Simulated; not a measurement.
# Direct or indirect: SiSe2 sheet (P-3m1)

```
CELL_PARAMETERS angstrom
3.50973 0.00000 0.00000
-1.75486 3.03951 0.00000
0.00000 0.00000 17.87000
ATOMIC_POSITIONS crystal
Se 0.33333 0.66667 0.41967
Se 0.66667 0.33333 0.58033
Si 0.00000 0.00000 0.50000
```

Method: PBE, independent particles, without spin-orbit coupling, line width 0.15 eV (Gaussian). The band structure gives a fundamental gap of 0.48 eV. The spectrum of vertical transitions near the edge:

| E (eV) | absorbance (%), E ∥ xy |
| --- | --- |
| 0.00 | 0.00 |
| 0.12 | 0.00 |
| 0.24 | 0.00 |
| 0.36 | 0.00 |
| 0.48 | 0.00 |
| 0.60 | 0.00 |
| 0.72 | 0.00 |
| 0.84 | 0.00 |
| 0.96 | 0.01 |
| 1.08 | 0.08 |
| 1.20 | 0.24 |
| 1.32 | 0.43 |
| 1.44 | 0.58 |
| 1.56 | 0.75 |
| 1.68 | 1.04 |
| 1.80 | 1.37 |
| 1.92 | 1.57 |
| 2.04 | 1.65 |
| 2.16 | 1.68 |
| 2.28 | 1.70 |
| 2.40 | 1.83 |
| 2.52 | 2.43 |
| 2.64 | 3.37 |

(1) Is the gap direct or indirect, and about where do vertical transitions set in?

Results:

(1) Indirect, by the band path, whose least direct gap is 1.09 eV. The curves fit this: they stay near zero above 0.48 eV and rise only from about 1.1 eV, though a forbidden direct transition would look alike. Lines are broadened by 0.15 eV, which spreads the edge, and phonons, which would give weak absorption from the fundamental gap up, are left out.

Note: cells built here by substitution need not match a known phase.

Run times and hardware (PBE, SiSe2, 3 atoms, k-mesh 7×7×1, cutoff 420 eV), all on 4 threads of Arm Neoverse V2, shared host:

| run | dense mesh | wall time |
| --- | --- | --- |
| cell relaxation | – | 5.2 s |
| SCF and bands | – | 1.5 s |
| SCF and optical response | 18×18×1 | 18 s |

[Logs are printed without paths, hosts, clocks, repeated set-up lines and the standing remarks that a program may print on its own settings, such as how far it seeks lower states.]
